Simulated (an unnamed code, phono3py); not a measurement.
# BAs (F-43m): solver, mesh and scattering choices in phono3py, part 5 of 5

The second- and third-order constants of BAs come from an earlier supercell run; what does phono3py make of them?

Measurements to reproduce:
- thermal conductivity 1160 W/m/K near room temperature (given in “Boron isotope effect on the thermal conductivity of boron arsenide single crystals”, 2019, arxiv:1910.02152)
- thermal conductivity 1000 W/m/K near room temperature (given in “Thermal expansion coefficient and lattice anharmonicity of cubic boron arsenide”, 2019, arxiv:1903.01668)

phono3py 4.10.0; DFT LDA, scalar-relativistic, plane waves, PAW; phono3py on the unnamed code's force constants.

So far, κ at 300 K (W/m/K): step 2 (relaxation-time solution) 1477; step 17 (Gaussian smearing, third order supercell 3×3×3, supercell 6×6×6 (run 2)) 1459; step 19 (without the dipole term, third order supercell 3×3×3, supercell 6×6×6) 1479; step 20 (a changed mass, third order supercell 3×3×3, supercell 6×6×6) 1924; step 21 (mass disorder, third order supercell 3×3×3, supercell 6×6×6) 1545.

### 22. A faulty attempt, third order supercell 3×3×3, supercell 6×6×6

This input was changed on purpose, to see how the program answers.

File phono3py.yaml:

```yaml
phono3py:
  version: "4.10.0"
  frequency_unit_conversion_factor: 15.633302
  symmetry_tolerance: 1.00000e-05

physical_unit:
  atomic_mass: "AMU"
  length: "angstrom"

space_group:
  type: "F-43m"
  number: 216
  Hall_symbol: "F -4 2 3"

primitive_matrix:
- [  1.000000000000000,  0.000000000000000,  0.000000000000000 ]
- [  0.000000000000000,  1.000000000000000,  0.000000000000000 ]
- [  0.000000000000000,  0.000000000000000,  1.000000000000000 ]

supercell_matrix:
- [   3,   0,   0 ]
- [   0,   3,   0 ]
- [   0,   0,   3 ]

# [primitive_cell block left out]
unit_cell:
  lattice:
  - [     0.000000000000000,     2.366041778300000,     2.366041778300000 ] # a
  - [     2.366041778300000,     0.000000000000000,     2.366041778300000 ] # b
  - [     2.366041778300000,     2.366041778300000,     0.000000000000000 ] # c
  points:
  - symbol: B # 1
    coordinates: [  0.000000000000000,  0.000000000000000,  0.000000000000000 ]
    mass: 10.810000
    reduced_to: 1
  - symbol: As # 2
    coordinates: [  0.250000000000000,  0.250000000000000,  0.250000000000000 ]
    mass: 74.921595
    reduced_to: 2

# [supercell block left out]
phonon_supercell_matrix:
- [   6,   0,   0 ]
- [   0,   6,   0 ]
- [   0,   0,   6 ]

# [phonon_primitive_cell block left out]
# [phonon_supercell block left out]
nac:
  born_effective_charge:
  - # 1 (B)
    - [ -0.539379002098638,  0.000000000000000,  0.000000000000000 ]
    - [  0.000000000000000, -0.539379002098638,  0.000000000000000 ]
    - [  0.000000000000000,  0.000000000000000, -0.539379002098638 ]
  - # 2 (As)
    - [  0.539379002098638,  0.000000000000000,  0.000000000000000 ]
    - [  0.000000000000000,  0.539379002098638,  0.000000000000000 ]
    - [  0.000000000000000,  0.000000000000000,  0.539379002098638 ]
  dielectric_constant:
    - [  9.661641836178292,  0.000000000000000,  0.000000000000000 ]
    - [  0.000000000000000,  9.661641836178294,  0.000000000000000 ]
    - [  0.000000000000000,  0.000000000000000,  9.661641836178294 ]
  unit_conversion_factor: 14.399645
```

The run is started by

```console
> phono3py phono3py.yaml --mesh 9 9 9 --br --sigma 0.001 --ts 300
```

What it wrote:

```text
[banner, memory and clock lines left out]
Rust backend (phonors) using rayon (8 threads).
Running in phono3py.load mode.
Spglib version 2.8.0
----------------------------- General settings -----------------------------
Run mode: conductivity-RTA
HDF5 data compression filter: gzip
Crystal structure was read from "phono3py.yaml".
Supercell (dim): [3 3 3]
Phonon supercell (dim-fc2): [6 6 6]
Primitive matrix:
  [1. 0. 0.]
  [0. 1. 0.]
  [0. 0. 1.]
Spacegroup: F-43m (216)
Use -v option to watch primitive cell, unit cell, and supercell structures.
NAC parameters were read from "phono3py.yaml".
fc3 was read from "fc3.hdf5".
fc2 was read from "fc2.hdf5".
----------------------------- Force constants ------------------------------
Max drift of fc3: 0.00000000 (zzz) 0.00000000 (zzz) 0.00000000 (zzz)
Max drift of fc2: 0.00000000 (yy) 0.00000000 (yy)
--------------------------- Calculation settings ---------------------------
Non-analytical term correction (NAC): True
NAC unit conversion factor:  14.39964
BZ integration: Smearing=0.001
Temperature:  300.0
Cutoff frequency: 0.01
Mesh sampling: [ 9 9 9 ]
Generating grid system ... [ 9 9 9 ]
fc3-r2q-transformation over three atoms: True
--------------------------- Phonon calculations ----------------------------
  PRB 50, 13035(R) (1994), PRB 55, 10355 (1997)
  G-cutoff distance: 1.39, Number of G-points: 307, Lambda: 0.45
Running harmonic phonon calculations...
-------------------- Lattice thermal conductivity (RTA) --------------------
Running heat capacity calculations...
Running velocity calculations...
======================= Grid point 0 (1/35) =======================
q-point: ( 0.00  0.00  0.00)
Boundary mean free path (millimeter): 1000.000
Number of triplets: 35
Frequency     group velocity (x, y, z)     |gv|
   0.000   (   0.000    0.000    0.000)    0.000
   0.000   (   0.000    0.000    0.000)    0.000
   0.000   (   0.000    0.000    0.000)    0.000
  21.047   (   0.000    0.000   -0.000)    0.000
  21.047   (  -0.000    0.000    0.000)    0.000
  21.047   (   0.000    0.000    0.000)    0.000
======================= Grid point 1 (2/35) =======================
q-point: ( 0.11  0.00  0.00)
Boundary mean free path (millimeter): 1000.000
Number of triplets: 85
Frequency     group velocity (x, y, z)     |gv|
   1.811   ( -23.170   23.170   23.170)   40.131
   1.811   ( -23.170   23.170   23.170)   40.131
   3.238   ( -44.209   44.209   44.209)   76.573
  20.892   (   3.888   -3.888   -3.888)    6.734
  20.892   (   3.888   -3.888   -3.888)    6.734
  21.236   (  -1.277    1.277    1.277)    2.212
[32 grid points left out]
======================= Grid point 209 (35/35) =======================
q-point: ( 0.67  0.44  0.22)
Boundary mean free path (millimeter): 1000.000
Number of triplets: 205
Frequency     group velocity (x, y, z)     |gv|
   6.605   (  -0.000    0.825   13.012)   13.038
   7.511   (  -0.000   25.024    4.679)   25.457
   8.198   (   0.000  -18.702    0.708)   18.715
  18.968   (  -0.000   -2.434   -5.346)    5.874
  19.291   (   0.000    0.164   -3.198)    3.202
  21.542   (   0.000   -2.072    1.697)    2.678
=================== End of collection of collisions ===================
----------- Thermal conductivity (W/m-k) for sigma=0.001 -----------
#  T(K)        xx         yy         zz         yz         xz         xy
  300.0  957030562.481 957030562.481 957030562.481     -0.000      0.000      0.000

Thermal conductivity related properties and sigma 0.001
were written into "kappa-m999-s0.001.hdf5".
Summary of calculation was written in "phono3py.yaml".
```

It took 2.7 s on 8 threads of Arm Neoverse V1, shared host; peak memory 0.31 GiB.

The run finished. A setting was moved off its sound value on purpose, so it serves as a test and not as the result.

The fault put into the input: a Gaussian far narrower than the mesh, no isotopes, with which κ at 300 K comes out at 9.6e8 W/(m K).

### 23. Outcome

```yaml
kappa_at_300_k_rta_natural_isotopes_mesh_23x23x23: 1477 W/m/K
kappa_at_300_k_rta_pure_mesh_23x23x23: 1836 W/m/K
kappa_at_300_k_lbte_mesh_19x19x19: 2440 W/m/K
kappa_at_300_k_with_coherences_mesh_23x23x23: 1478 W/m/K
kappa_at_300_k_no_dipole_term_mesh_23x23x23: 1479 W/m/K
```

On these constants κ of BAs at 300 K is 1477 W/(m K) in the base run, by relaxation time; smearing and coherences move that between 1459 and 1478. The full solution gives 2440 W/(m K) (phono3py, mesh 19×19×19). On the same constants and mesh the unnamed code's figure, which includes its coherence part, and phono3py's, which doesn't, differ by up to 0.35 %; with phono3py's own coherence part added, which is defined differently, the largest difference is 0.20 %. The last step of the mesh series (21 to 27) moves κ at 300 K by -0.5 %, while the coarsest mesh gives 188 % of the densest value. Normal processes make 83 % of the three-phonon scattering at 300 K, weighting modes by their heat capacity. A boundary length of 1 µm leaves 41 % of κ at 300 K. A boundary length of 100 µm leaves 98 % of κ at 300 K. Scaling the mass of B by 0.5 at fixed force constants, a model exercise, multiplies the isotope-free κ by 1.05. A mass variance of 0.001 on the B sites leaves 105 % of the base value. A measured thermal conductivity near room temperature is 1160 W/m/K (arxiv:1910.02152); the calculated 2440 W/m/K differs by +110 %. The relaxed cell is 3 % smaller in volume than the database cell, which stiffens most phonons and usually raises κ; no run here tested that. Four-phonon, defect and boundary scattering, which are left out, would lower the calculated value; thermal expansion is left out too.

[Logs are printed without paths, hosts, clocks, repeated set-up lines and the standing remarks that a program may print on its own settings, such as how far it seeks lower states.]

[Hosts, paths, dates, database ids (printed as entryN), source tags and the programs' standing remarks are cut or masked in the printed files.]

[A step with changed settings may run another functional than the one named; its input shows which.]

[Pressures of single members of a volume series are the stress at the run's cutoff; with an incomplete basis they can lie off −dE/dV of the same runs, and they are not shown converged.]
